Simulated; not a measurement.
**CaHBr (layers cut from the bulk crystal): band gap by G0W0 on PBEsol**

How far does one-shot GW move the PBEsol gap of CaHBr (layers cut from the bulk crystal)?

Method: PBEsol, then G0W0 on it, plane waves, PAW.

## 1. The starting structure

The cell holds 12 atoms: 4 Br, 4 Ca and 4 H. Its edges and angles: a = 3.858 Å, b = 3.858 Å, c = 53.500 Å, α = 90.0°, β = 90.0°, γ = 90.0°. It derives from CaHBr. Regions: layer 1, 6 atoms (2 Br, 2 Ca and 2 H); layer 2, 6 atoms (2 Br, 2 Ca and 2 H). Vacuum lies along c.

The start is a generated structure, not a measured one. At the settings of the band run the largest force is still 0.07 eV/Å. The Coulomb interaction is cut off across the vacuum.

The logs state that the PAW files were generated under PBE.

## 2. Relaxation

The structure is relaxed first.

This step: DFT, PBEsol-D3(BJ), plane waves, PAW; PAW set soft_1.

Input file input.yaml:

```yaml
crystal:
  lattice:
    - [3.858, 0.0, 0.0]
    - [0.0, 3.858, 0.0]
    - [0.0, 0.0, 53.5]
  atoms:
    - { symbol: Br, position: [0.0, 0.5, 0.3772685973] }
    - { symbol: Ca, position: [0.5, 0.0, 0.4053637421] }
    - { symbol: H, position: [0.5, 0.5, 0.426065421] }
    - { symbol: H, position: [0.0, 0.0, 0.426065421] }
    - { symbol: Ca, position: [0.0, 0.5, 0.4467670999] }
    - { symbol: Br, position: [0.5, 0.0, 0.4748622448] }
    - { symbol: Br, position: [0.0, 0.5, 0.5251377552] }
    - { symbol: Ca, position: [0.5, 0.0, 0.5532329001] }
    - { symbol: H, position: [0.5, 0.5, 0.573934579] }
    - { symbol: H, position: [0.0, 0.0, 0.573934579] }
    - { symbol: Ca, position: [0.0, 0.5, 0.5946362579] }
    - { symbol: Br, position: [0.5, 0.0, 0.6227314027] }
  periodic: [true, true, false]
kpoints:
  mp_grid: { grid: [6, 6, 1] }
hamiltonian:
  xc: pbesol
  dispersion: d3bj
  pseudopotentials: { kind: paw, paw: { folder: soft_1 }, xc_functional: pbe }
scf:
  occupations: { method: fermi_dirac, width: 0.02 }
relax:
  f_tol: 0.01
  max_steps: 100
  cell: {}
```

Started as:

```bash
$ dft run input.yaml --threads 2 --pin off --max-ram 92160MiB --backend cuda --events-out ev --progress --plain --runs-dir out --devices 1 --max-vram 13GiB
```

Numbers of over 12 decimals in the logs are rounded to 6 here.

The log of the run:

```text
GPUs: using 1 of 1 available (devices: 1).
Engine: dft, x86_64-unknown-linux-gnu
Pseudopotentials: kind: paw
Pseudopotential: Br, paw, valence charge 7, recommended cutoff 420 eV (normal), soft_1/Br.paw
Pseudopotential: Ca, paw, valence charge 10, recommended cutoff 420 eV (normal), soft_1/Ca.paw
Pseudopotential: H, paw, valence charge 1, recommended cutoff 420 eV (normal), soft_1/H.paw
Functional definition: PBEsol
  exchange = pbesol_x
  correlation = pbesol_c
device memory: the entry about to start is reckoned to put 3.7 GiB on a device that reports 52.2 GiB free (of which the cap on the GPU budget leaves the run 13.0 GiB)
GPU FFT provider: cuFFT
GPU libraries: cuBLAS 13.8.2, cuFFT 12.4.0, cuSOLVER 12.3.4
Crystal: 12 atoms, lattice volume = 796.303 Å³
Basis set: ecut = 420 eV, 15699 PW (Γ), exchange–correlation on 54×54×720 points (8 copies of the dense FFT grid, shifted against one another)
Bands: 48, of which v1, the nominal top of the filled ones, is band 36 counted from 1 (35 counted from 0)
Symmetry: 16 space group operations
Space group: P4/nmm (ITA 129), of the structure as read, at distance tolerance 9.3e-5 Å
k-points: 10 of 36
Non-local potential: Br, projectors of the file, l = 0: 2, l = 1: 2, l = 2: 2
Non-local potential: Ca, projectors of the file, l = 0: 3, l = 1: 2, l = 2: 2
Non-local potential: H, projectors of the file, l = 0: 2, l = 1: 1
PAW form: soft (Blöchl's): semilocal exchange-correlation on the pseudo side does not see the compensation charge
PAW frozen core: Br, regenerated for the run's functional, and the local potential with it (the file was generated under x = pbe(κ = 0.804, μ = 0.219515), c = pbe(β = 0.066725))
PAW frozen core: Ca, regenerated for the run's functional, and the local potential with it (the file was generated under x = pbe(κ = 0.804, μ = 0.219515), c = pbe(β = 0.066725))
PAW one-centre angular grid: Br, 110 points (default); XC on 64 Gauss nodes
PAW one-centre angular grid: Ca, 110 points (default); XC on 64 Gauss nodes
PAW one-centre angular grid: H, 110 points (default); XC on 64 Gauss nodes
Initial density: superposition of atomic densities (neutral atoms: chi_scale 0, normalization atom)
Initial wavefunctions: pseudopotential atomic-orbital guess
GPU buffer pool allocated for 262440 grid points (all kernels)
GPU transforms: local potential and band sums: pruned to the plane-wave sphere, on 25×25×360
Functional: x = pbesol(κ = 0.804, μ = 0.123457), c = pbesol(β = 0.046)
SCF iter   1: F=—  HF=-18203.829157 eV  |F-HF|=—  |Δ(HF+E_count)|=         —  Δρ=2.40e-2  dr2=7.63e0  ethr=3.10e-3  ⟨swp⟩=22.8  Hψ=4608  notcnv=0  defer=3
preconditioner: auto → Resta (q_TF=auto, 1.828 Å⁻¹)  ε∞=1.9  [insulator: Δε(μ)=3.542 eV  Ē_g=8.907 eV  σ=0.020 eV  W_gap=1.00  n_scr=90 (ndim 8)  ℏωp=8.3 eV  f_vac=0.683  D(μ)=0.00/eV (n_scr^D=0)  ε∞_Penn≈1.9  vacuum switching on, ρ_ref=5.8e-3 e/Å³]
SCF iter   2: F=—  HF=-18201.706194 eV  |F-HF|=—  |Δ(HF+E_count)|=    2.12e0  Δρ=9.22e-3  dr2=8.66e-1  ethr=3.10e-3  ⟨swp⟩=3.6  Hψ=850  notcnv=0  defer=62
SCF iter   3: F=—  HF=-18201.512911 eV  |F-HF|=—  |Δ(HF+E_count)|=   1.93e-1  Δρ=2.53e-3  dr2=9.09e-2  ethr=1.20e-3  ⟨swp⟩=2.7  Hψ=835  notcnv=0  defer=62
SCF iter   4: F=—  HF=-18201.517061 eV  |F-HF|=—  |Δ(HF+E_count)|=   4.15e-3  Δρ=1.08e-3  dr2=6.60e-3  ethr=1.26e-4  ⟨swp⟩=3.6  Hψ=919  notcnv=0  defer=62
SCF iter   5: F=—  HF=-18201.523410 eV  |F-HF|=—  |Δ(HF+E_count)|=   6.35e-3  Δρ=2.20e-4  dr2=1.35e-3  ethr=9.17e-6  ⟨swp⟩=3.5  Hψ=951  notcnv=0  defer=62
SCF iter   6: F=—  HF=-18201.523322 eV  |F-HF|=—  |Δ(HF+E_count)|=   8.80e-5  Δρ=7.62e-5  dr2=1.41e-4  ethr=1.88e-6  ⟨swp⟩=2.8  Hψ=767  notcnv=0  defer=62
SCF iter   7: F=—  HF=-18201.523363 eV  |F-HF|=—  |Δ(HF+E_count)|=   4.04e-5  Δρ=2.52e-5  dr2=5.37e-6  ethr=1.97e-7  ⟨swp⟩=3.3  Hψ=923  notcnv=0  defer=62
SCF iter   8: F=—  HF=-18201.523092 eV  |F-HF|=—  |Δ(HF+E_count)|=   2.71e-4  Δρ=7.19e-6  dr2=4.73e-7  ethr=7.45e-9  ⟨swp⟩=2.9  Hψ=919  notcnv=0  defer=62
SCF iter   9: F=-18201.523093 eV  HF=-18201.523093 eV  |F-HF|=3.11e-8  |Δ(HF+E_count)|=   1.12e-6  Δρ=1.91e-6  dr2=2.99e-8  ethr=1.39e-10  ⟨swp⟩=6.0  Hψ=1987  notcnv=0
SCF 1 converged in 9 iterations: F = -18201.523093 eV  dr2 = 2.99e-8
  greatest PAW one-centre occupation: 0.995 electrons in one spin orbital (limit 2), on the Ca atom at site 7 (counted from 0), in its partial waves of l = 0
relax step   1: F+E_penalty+E_count = -18201.52309311 eV  Δ(F+E_penalty+E_count) = +0.000e0 eV  max|allowed force component| = 1.159e0 eV/Å  Δτ_max = 0.0000 Å  P = -4.010 N/m  Ω = 796.303 Å³  fix = [c, alpha, beta]  reactions: c +0.000 N/m  (9 SCF iters, dr2 threshold 1.00e-7 eV, accepted)
[...]
relax step   2: F+E_penalty+E_count = -18201.95123263 eV  Δ(F+E_penalty+E_count) = -4.281e-1 eV  max|allowed force component| = 2.409e-1 eV/Å  Δτ_max = 0.1914 Å  P = -4.001 N/m  Ω = 787.930 Å³  energy of the carried Pulay correction = +4.117e-4 eV  fix = [c, alpha, beta]  reactions: c +0.000 N/m  (7 SCF iters, dr2 threshold 1.20e-6 eV, accepted)
[...]
relax step   3: F+E_penalty+E_count = -18202.07404912 eV  Δ(F+E_penalty+E_count) = -1.228e-1 eV  max|allowed force component| = 1.422e-1 eV/Å  Δτ_max = 0.1933 Å  P = -1.523 N/m  Ω = 763.083 Å³  energy of the carried Pulay correction = +1.660e-3 eV  fix = [c, alpha, beta]  reactions: c +0.000 N/m  (6 SCF iters, dr2 threshold 1.20e-6 eV, accepted)
[...]
relax step   4: F+E_penalty+E_count = -18202.09555047 eV  Δ(F+E_penalty+E_count) = -2.150e-2 eV  max|allowed force component| = 3.574e-2 eV/Å  Δτ_max = 0.1162 Å  P = +0.317 N/m  Ω = 753.776 Å³  energy of the carried Pulay correction = +2.137e-3 eV  fix = [c, alpha, beta]  reactions: c +0.000 N/m  (7 SCF iters, dr2 threshold 1.20e-6 eV, accepted)
[...]
relax step   5: F+E_penalty+E_count = -18202.09614688 eV  Δ(F+E_penalty+E_count) = -5.964e-4 eV  max|allowed force component| = 7.655e-3 eV/Å  Δτ_max = 0.0173 Å  P = +0.020 N/m  Ω = 755.493 Å³  energy of the carried Pulay correction = +2.049e-3 eV  fix = [c, alpha, beta]  reactions: c +0.000 N/m  (6 SCF iters, dr2 threshold 7.99e-8 eV, accepted)
[...]
relax step   6: F+E_penalty+E_count = -18202.09430652 eV  Δ(F+E_penalty+E_count) = +1.840e-3 eV  max|allowed force component| = 7.595e-3 eV/Å  Δτ_max = 0.0000 Å  P = +0.010 N/m  Ω = 755.493 Å³  fix = [c, alpha, beta]  reactions: c +0.000 N/m  stress off target by 1.02e-2 N/m on what of the cell is left free  SCF on the basis re-selected at this cell (its energy is not comparable with the rows above)  (6 SCF iters)
basis re-selected at this cell: Δ(F+E_penalty+E_count) = +1.840e-3 eV, ΔP = -0.010 N/m vs the last step (what re-selecting the basis moved, of the pressure what is left beyond the Pulay correction that the steps carried, after the strain that the cell walked since its last selection, with what the two solves' SCF thresholds leave and, on support functions, any second-order correction that the steps lacked; it is no m [...]
SCF converged after 6 iterations
Free energy (F): -18202.094307 eV
Harris-Foulkes:  -18202.094307 eV  (|F-HF|=1.46e-10)
Internal energy: -18202.094307 eV  (E = F + TS)
E sigma→0 (E₀):  -18202.094307 eV
Fermi energy:    -4.765710 eV
--- Per-component energies (eV) ---
  E_band       = -1422.132177
  E_kinetic    = 1605.385766
  E_local      = -286661.781476  (includes V_loc(G=0)·N_el)
  E_nonlocal   = 573.926245
  E_hartree    = 142248.408502
  E_xc         = -1327.813872
  E_vxc        = -1122.735122  (∫ρ·V_xc dr)
  E_paw        = -12452.520145  (= ΣΔE_a)
  E_vpaw       = -313.740051  (= ΣTr[D̂ρ^β])
  E_aug_tail   = -0.003801  (compensation charges beyond the density's cutoff)
  E_ewald      = 137813.730932
  E_disp       = -2.270718  (pairwise vdW)
  E_core_change = 0.844261  (= ΣΔE_core)
  E_smearing   = -0.000000  (= −TS)
  E_closure    = -0.000000  (closes the sum)
  Σ components = -18202.094307   (vs F -18202.094307, Δ=0.00e0)
--- Forces (eV/Å), atoms counted from 1 ---
  atom   1  Br     0.00000000     0.00000000    -0.00009371
  atom   2  Ca     0.00000000    -0.00000000     0.00108055
  atom   3  H      0.00000000     0.00000000     0.00014181
  atom   4  H     -0.00000000     0.00000000     0.00014181
  atom   5  Ca     0.00000000     0.00000000    -0.00010926
  atom   6  Br    -0.00000000     0.00000000     0.00759541
  atom   7  Br     0.00000000     0.00000000    -0.00759541
  atom   8  Ca     0.00000000     0.00000000     0.00010926
  atom   9  H      0.00000000     0.00000000    -0.00014181
  atom  10  H      0.00000000     0.00000000    -0.00014181
  atom  11  Ca     0.00000000    -0.00000000    -0.00108055
  atom  12  Br     0.00000000     0.00000000     0.00009371
  max |Σ_I F_I| component: 7.18e-19 eV/Å
--- 2D stress c σ (N/m, compression-positive) ---
        0.010214       0.000000       0.000000
        0.000000       0.010214       0.000000
        0.000000       0.000000       0.000000
  P = ½ c Tr σ = 0.0102 N/m
--- Band table (eV; the first three rows and the last of 10) ---
  k-point 0: bands = [... 32 lower, -7.4509, -6.8613, -6.8548, -6.8150, -2.8226, -2.7083, -2.0524, -1.9694 (-1.9694°), ... 8 higher]
  k-point 1: bands = [... 32 lower, -7.1494, -6.9535, -6.8247, -6.7368, -2.3997, -2.3028, -2.1446, -1.8062, ... 8 higher]
  k-point 2: bands = [... 32 lower, -7.2426, -7.2324, -6.9473, -6.8766, -2.3023, -2.0286, -1.8745, -1.8233, ... 8 higher]
  k-point 9: bands = [... 32 lower, -7.7230, -7.7230, -7.6828, -7.6828, -2.4695, -2.4695, -1.8767, -1.8767, ... 8 higher]
  ° read free of the cell's end (the report's vacuum.weakly_bound_levels)
--- Relaxed structure (5 steps of the walk, 5 accepted, 1 SCFs on fresh bases) ---
  F+E_penalty+E_count = -18202.09430652 eV   max|allowed force component| = 7.595e-3 eV/Å   (the final SCF, on the basis selected at the relaxed cell)
  cell:  # Å, volume = 755.4935 Å³
    - [3.757842, 0, 0.0]
    - [0, 3.757842, 0.0]
    - [0.0, 0.0, 53.5]
  atoms:
    - { symbol: Br, position: [0, 0.500000, 0.381772] }
    - { symbol: Ca, position: [0.500000, 0, 0.406638] }
    - { symbol: H, position: [0.500000, 0.500000, 0.430252] }
    - { symbol: H, position: [0, 0, 0.430252] }
    - { symbol: Ca, position: [0, 0.500000, 0.453929] }
    - { symbol: Br, position: [0.500000, 0, 0.477385] }
    - { symbol: Br, position: [0, 0.500000, 0.522615] }
    - { symbol: Ca, position: [0.500000, 0, 0.546071] }
    - { symbol: H, position: [0.500000, 0.500000, 0.569748] }
    - { symbol: H, position: [0, 0, 0.569748] }
    - { symbol: Ca, position: [0, 0.500000, 0.593362] }
    - { symbol: Br, position: [0.500000, 0, 0.618228] }
```

It took 22 s on 1 × NVIDIA H100 80GB HBM3 (shared by 6 runs) with 2 threads of AMD EPYC 7R13 (Zen 3), shared host; peak memory 1.1 GiB.

The steps of the relaxation:

| step | energy less that of the first step (eV) | largest force component (eV/Å) | volume (Å³) |
| --- | --- | --- | --- |
| 1 | 0.0000 | 1.1591 | 796.30 |
| 2 | -0.4281 | 0.2409 | 787.93 |
| 3 | -0.5510 | 0.1422 | 763.08 |
| 4 | -0.5725 | 0.0357 | 753.78 |
| 5 | -0.5731 | 0.0077 | 755.49 |
| 6* | -0.5712 | 0.0076 | 755.49 |

Relaxation steps marked * repeat the geometry before them on a plane-wave basis chosen anew for their cell, so energy and pressure can jump there.

Forces are held to the 16 operations that the run works with; a distortion that breaks them can't arise in this run.

| cell as run | before | after | change |
| --- | --- | --- | --- |
| a (Å) | 3.858 | 3.758 | -2.6 % |
| b (Å) | 3.858 | 3.758 | -2.6 % |

The atoms that moved most (Å, along periodic axes as changes of fractional coordinates times the final cell, across vacuum about the mean position):

| atom | dx | dy | dz | length |
| --- | --- | --- | --- | --- |
| Ca5 | 0.000 | 0.000 | 0.383 | 0.383 |
| Ca8 | 0.000 | 0.000 | -0.383 | 0.383 |
| Br1 | 0.000 | 0.000 | 0.241 | 0.241 |
| Br12 | 0.000 | 0.000 | -0.241 | 0.241 |
| H9 | 0.000 | 0.000 | -0.224 | 0.224 |
| H10 | 0.000 | 0.000 | -0.224 | 0.224 |
| H4 | 0.000 | 0.000 | 0.224 | 0.224 |
| H3 | 0.000 | 0.000 | 0.224 | 0.224 |

The program's warnings for this run: band table not solved further.

## 3. Bands along the symmetry lines

Levels along a band path and on the mesh show where this functional puts the band edges.

This step: DFT, PBEsol, plane waves, PAW; PAW set soft_1.

The cell differs from the one that the last finished run ended in (c 53.500 → 48.500 Å).

Input file input.yaml:

```yaml
crystal:
  lattice:
    - [3.7578415835, 0.0, 0.0]
    - [0.0, 3.7578415835, 0.0]
    - [0.0, 0.0, 48.5]
  atoms:
    - { symbol: Br, position: [0.0, 0.5, 0.3695835134] }
    - { symbol: Ca, position: [0.5, 0.0, 0.3970131459] }
    - { symbol: H, position: [0.5, 0.5, 0.4230615292] }
    - { symbol: H, position: [0.0, 0.0, 0.4230615292] }
    - { symbol: Ca, position: [0.0, 0.5, 0.4491791566] }
    - { symbol: Br, position: [0.5, 0.0, 0.4750535833] }
    - { symbol: Br, position: [0.0, 0.5, 0.5249464167] }
    - { symbol: Ca, position: [0.5, 0.0, 0.5508208434] }
    - { symbol: H, position: [0.5, 0.5, 0.5769384708] }
    - { symbol: H, position: [0.0, 0.0, 0.5769384708] }
    - { symbol: Ca, position: [0.0, 0.5, 0.6029868541] }
    - { symbol: Br, position: [0.5, 0.0, 0.6304164866] }
  periodic: [true, true, false]
kpoints:
  mp_grid: { grid: [6, 6, 1] }
  band_path:
    path: [[0, 0, 0], [0.5, 0, 0], [0.5, 0.5, 0], [0, 0.5, 0], [0, 0, 0]]
    npoints: 10
hamiltonian:
  xc: pbesol
  pseudopotentials: { kind: paw, paw: { folder: soft_1 }, xc_functional: pbe }
scf:
  occupations: { method: fermi_dirac, width: 0.02 }
  n_extra_bands: 8
output:
  eigenvalues: true
  forces: true
  stress: true
  write_density: true
  write_potential: true
  elf: true
  volumetric_format: npy
```

The log of the run:

```text
[...]
GPUs: using 1 of 1 available (devices: 1).
[...]
GPU FFT provider: cuFFT
GPU libraries: cuBLAS 13.8.2, cuFFT 12.4.0, cuSOLVER 12.3.4
Crystal: 12 atoms, lattice volume = 684.887 Å³
Basis set: ecut = 420 eV, 13363 PW (Γ), exchange–correlation on 54×54×720 points (8 copies of the dense FFT grid, shifted against one another)
Bands: 44, of which v1, the nominal top of the filled ones, is band 36 counted from 1 (35 counted from 0)
Symmetry: 16 space group operations
[...]
k-points: 10 of 36
[...]
GPU buffer pool allocated for 262440 grid points (all kernels)
[...]
SCF iter   1: F=—  HF=-18202.324606 eV  |F-HF|=—  |Δ(HF+E_count)|=         —  Δρ=2.51e-2  dr2=8.47e0  ethr=3.10e-3  ⟨swp⟩=26.9  Hψ=4265  notcnv=0
[...]
SCF iter   9: F=-18199.823600 eV  HF=-18199.823600 eV  |F-HF|=1.13e-8  |Δ(HF+E_count)|=   5.75e-7  Δρ=1.30e-6  dr2=1.19e-8  ethr=1.39e-10  ⟨swp⟩=31.6  Hψ=5421  notcnv=0
SCF 1 converged in 9 iterations: F = -18199.823600 eV  dr2 = 1.19e-8
[...]
NSCF: frozen V_eff on 41 k-points
SCF converged after 9 iterations
Free energy (F): -18199.823600 eV
[...]
Internal energy: -18199.823600 eV  (E = F + TS)
E sigma→0 (E₀):  -18199.823600 eV
Fermi energy:    -4.765801 eV
[...]
--- Forces (eV/Å), atoms counted from 1 ---
  atom   1  Br    -0.00000000     0.00000000    -0.06973730
  atom   2  Ca     0.00000000     0.00000000    -0.06667543
  atom   3  H      0.00000000     0.00000000    -0.00419789
  atom   4  H      0.00000000     0.00000000    -0.00419789
  atom   5  Ca     0.00000000     0.00000000    -0.02986512
  atom   6  Br     0.00000000     0.00000000     0.00688237
  atom   7  Br     0.00000000     0.00000000    -0.00688237
  atom   8  Ca     0.00000000     0.00000000     0.02986512
  atom   9  H      0.00000000     0.00000000     0.00419789
  atom  10  H      0.00000000     0.00000000     0.00419789
  atom  11  Ca     0.00000000     0.00000000     0.06667543
  atom  12  Br     0.00000000     0.00000000     0.06973730
  max |Σ_I F_I| component: 0.00e0 eV/Å
--- 2D stress c σ (N/m, compression-positive) ---
        2.741583       0.000000       0.000000
        0.000000       2.741583       0.000000
        0.000000       0.000000       0.000000
  P = ½ c Tr σ = 2.7416 N/m
--- Band table (eV; the first three rows and the last of 10) ---
  k-point 0: bands = [... 32 lower, -7.4511, -6.8614, -6.8549, -6.8151, -2.8227, -2.7084, -2.0524, -1.9695 (-1.9695°), ... 4 higher]
  k-point 1: bands = [... 32 lower, -7.1495, -6.9536, -6.8248, -6.7369, -2.3998, -2.3029, -2.1447, -1.8063, ... 4 higher]
  k-point 2: bands = [... 32 lower, -7.2427, -7.2325, -6.9474, -6.8766, -2.3024, -2.0286, -1.8746, -1.8234, ... 4 higher]
  k-point 9: bands = [... 32 lower, -7.7231, -7.7231, -7.6829, -7.6829, -2.4696, -2.4696, -1.8768, -1.8768, ... 4 higher]
  ° read free of the cell's end (the report's vacuum.weakly_bound_levels)
```

Wall time 10 s (1 × NVIDIA H100 80GB HBM3 (shared by 6 runs) with 2 threads); peak memory 1.2 GiB.

This step gave:

| Property | Result |
| --- | --- |
| filled bands | 36 |
| gap | 3.914 eV |
| valence top at | k = (0.000, 0.167, 0.000) |
| conduction bottom at | Γ |
| least direct gap | 3.992 eV |
| cell height | 48.5 Å |
| thickness between outer atoms | 12.65 Å |
| ionisation potential (top face) | 6.737 eV |
| electron affinity (top face) | 2.823 eV |

Over mesh and path the gap is 3.914 eV, from k = (0.000, 0.167, 0.000) to k = Γ. The least direct gap found is 3.992 eV, at k = Γ.

Electronic bands along the path, in eV, zero at the top of the highest nominally filled band:

| point | band 33 | band 34 | band 35 | band 36 | band 37 | band 38 | band 39 | band 40 |
| --- | --- | --- | --- | --- | --- | --- | --- | --- |
| Γ | -0.71 | -0.12 | -0.12 | -0.08 | 3.91 | 4.03 | 4.68 | 4.77 |
| halfway | -0.39 | -0.36 | -0.16 | -0.04 | 4.42 | 4.65 | 4.72 | 4.82 |
| X | -0.65 | -0.65 | -0.27 | -0.27 | 4.60 | 4.60 | 4.88 | 4.88 |
| halfway | -0.75 | -0.75 | -0.61 | -0.61 | 4.74 | 4.74 | 5.14 | 5.14 |
| S | -0.99 | -0.99 | -0.95 | -0.95 | 4.27 | 4.27 | 4.86 | 4.86 |
| halfway | -0.75 | -0.75 | -0.61 | -0.61 | 4.74 | 4.74 | 5.14 | 5.14 |
| Y | -0.65 | -0.65 | -0.27 | -0.27 | 4.60 | 4.60 | 4.88 | 4.88 |
| halfway | -0.39 | -0.36 | -0.16 | -0.04 | 4.42 | 4.65 | 4.72 | 4.82 |
| Γ | -0.71 | -0.12 | -0.12 | -0.08 | 3.91 | 4.03 | 4.68 | 4.77 |

ELF in the ca plane at fractional y = 0.000, with atoms of Ca and H and Br within 0.2 Å of it. It is the smooth field of the valence electrons, not physical close to the nuclei.

Values in units of 1e-1, 6 rows by 16 columns, each cell a mean:
```
0.0 0.0 0.2 0.5 0.5 5.4 9.6 2.6 4.0 2.4 0.3 0.5 1.6 9.1 6.4 2.5
0.0 0.0 0.1 0.3 4.0 3.9 3.5 3.8 8.3 7.5 1.1 1.5 5.4 3.2 2.4 6.9
0.0 0.0 0.0 0.6 7.8 7.5 0.5 5.6 4.1 7.4 2.9 4.3 8.2 3.5 1.7 7.5
0.0 0.0 0.1 0.4 7.3 7.0 0.6 5.2 5.8 7.9 2.5 3.7 8.3 2.9 1.6 7.7
0.0 0.0 0.1 0.3 2.1 3.1 6.1 3.1 7.9 6.3 0.7 0.7 3.0 5.0 3.7 5.8
0.0 0.0 0.2 0.6 0.5 6.7 9.9 2.8 2.1 1.1 0.3 0.6 2.4 9.8 7.2 1.4
```
Columns run along c (16.0 Å, from fractional 0.30 to 0.63 of the cell), rows up along a (3.8 Å). Atoms in or near the plane, at fractional coordinates: Ca at (0.40, 0.50), H at (0.42, 0.00), Br at (0.48, 0.50), Ca at (0.55, 0.50), H at (0.58, 0.00).

Valence density in the ca plane at fractional y = 0.000, with atoms of Ca and H and Br within 0.2 Å of it. It is the smooth field of the valence electrons, not physical close to the nuclei.

Ten steps, logarithmic in the rise over the least value, from '0' (0.0 e/Å³) to '9' (6.2 e/Å³), each cell a mean:
```
00000000000000000011111123465321122111111111
00000000000000000001111222333222233321111112
00000000000000000000124565322123455543111125
00000000000000000000136887421123565654211257
00000000000000000000148998621124650564211269
00000000000000000000147998521124564564211258
00000000000000000000125776421123566653211146
00000000000000000001112343332222345432111123
00000000000000000001111122444321222221111111
00000000000000000011111123575321111111011111
```
Columns run along c (16.0 Å, from fractional 0.22 to 0.55 of the cell), rows up along a (3.8 Å). Atoms in or near the plane, at fractional coordinates: Ca at (0.40, 0.50), H at (0.42, 0.00), Br at (0.48, 0.50).

[end of part 1 of 3]

[Paths, hosts, dates, memory and timing lines, banners, echoed tables and standing remarks are left out of the program output.]

[Logs are printed without paths, hosts, clocks, repeated set-up lines and the standing remarks that a program may print on its own settings, such as how far it seeks lower states.]

[Runs of the session that timed out or met a known fault of the program may be left out.]

[Cells called generated may have been cut or substituted from an entry of the Crystallography Open Database or the Materials Project.]

[Hosts, paths, dates, database ids (printed as entryN), source tags and the programs' standing remarks are cut or masked in the printed files.]
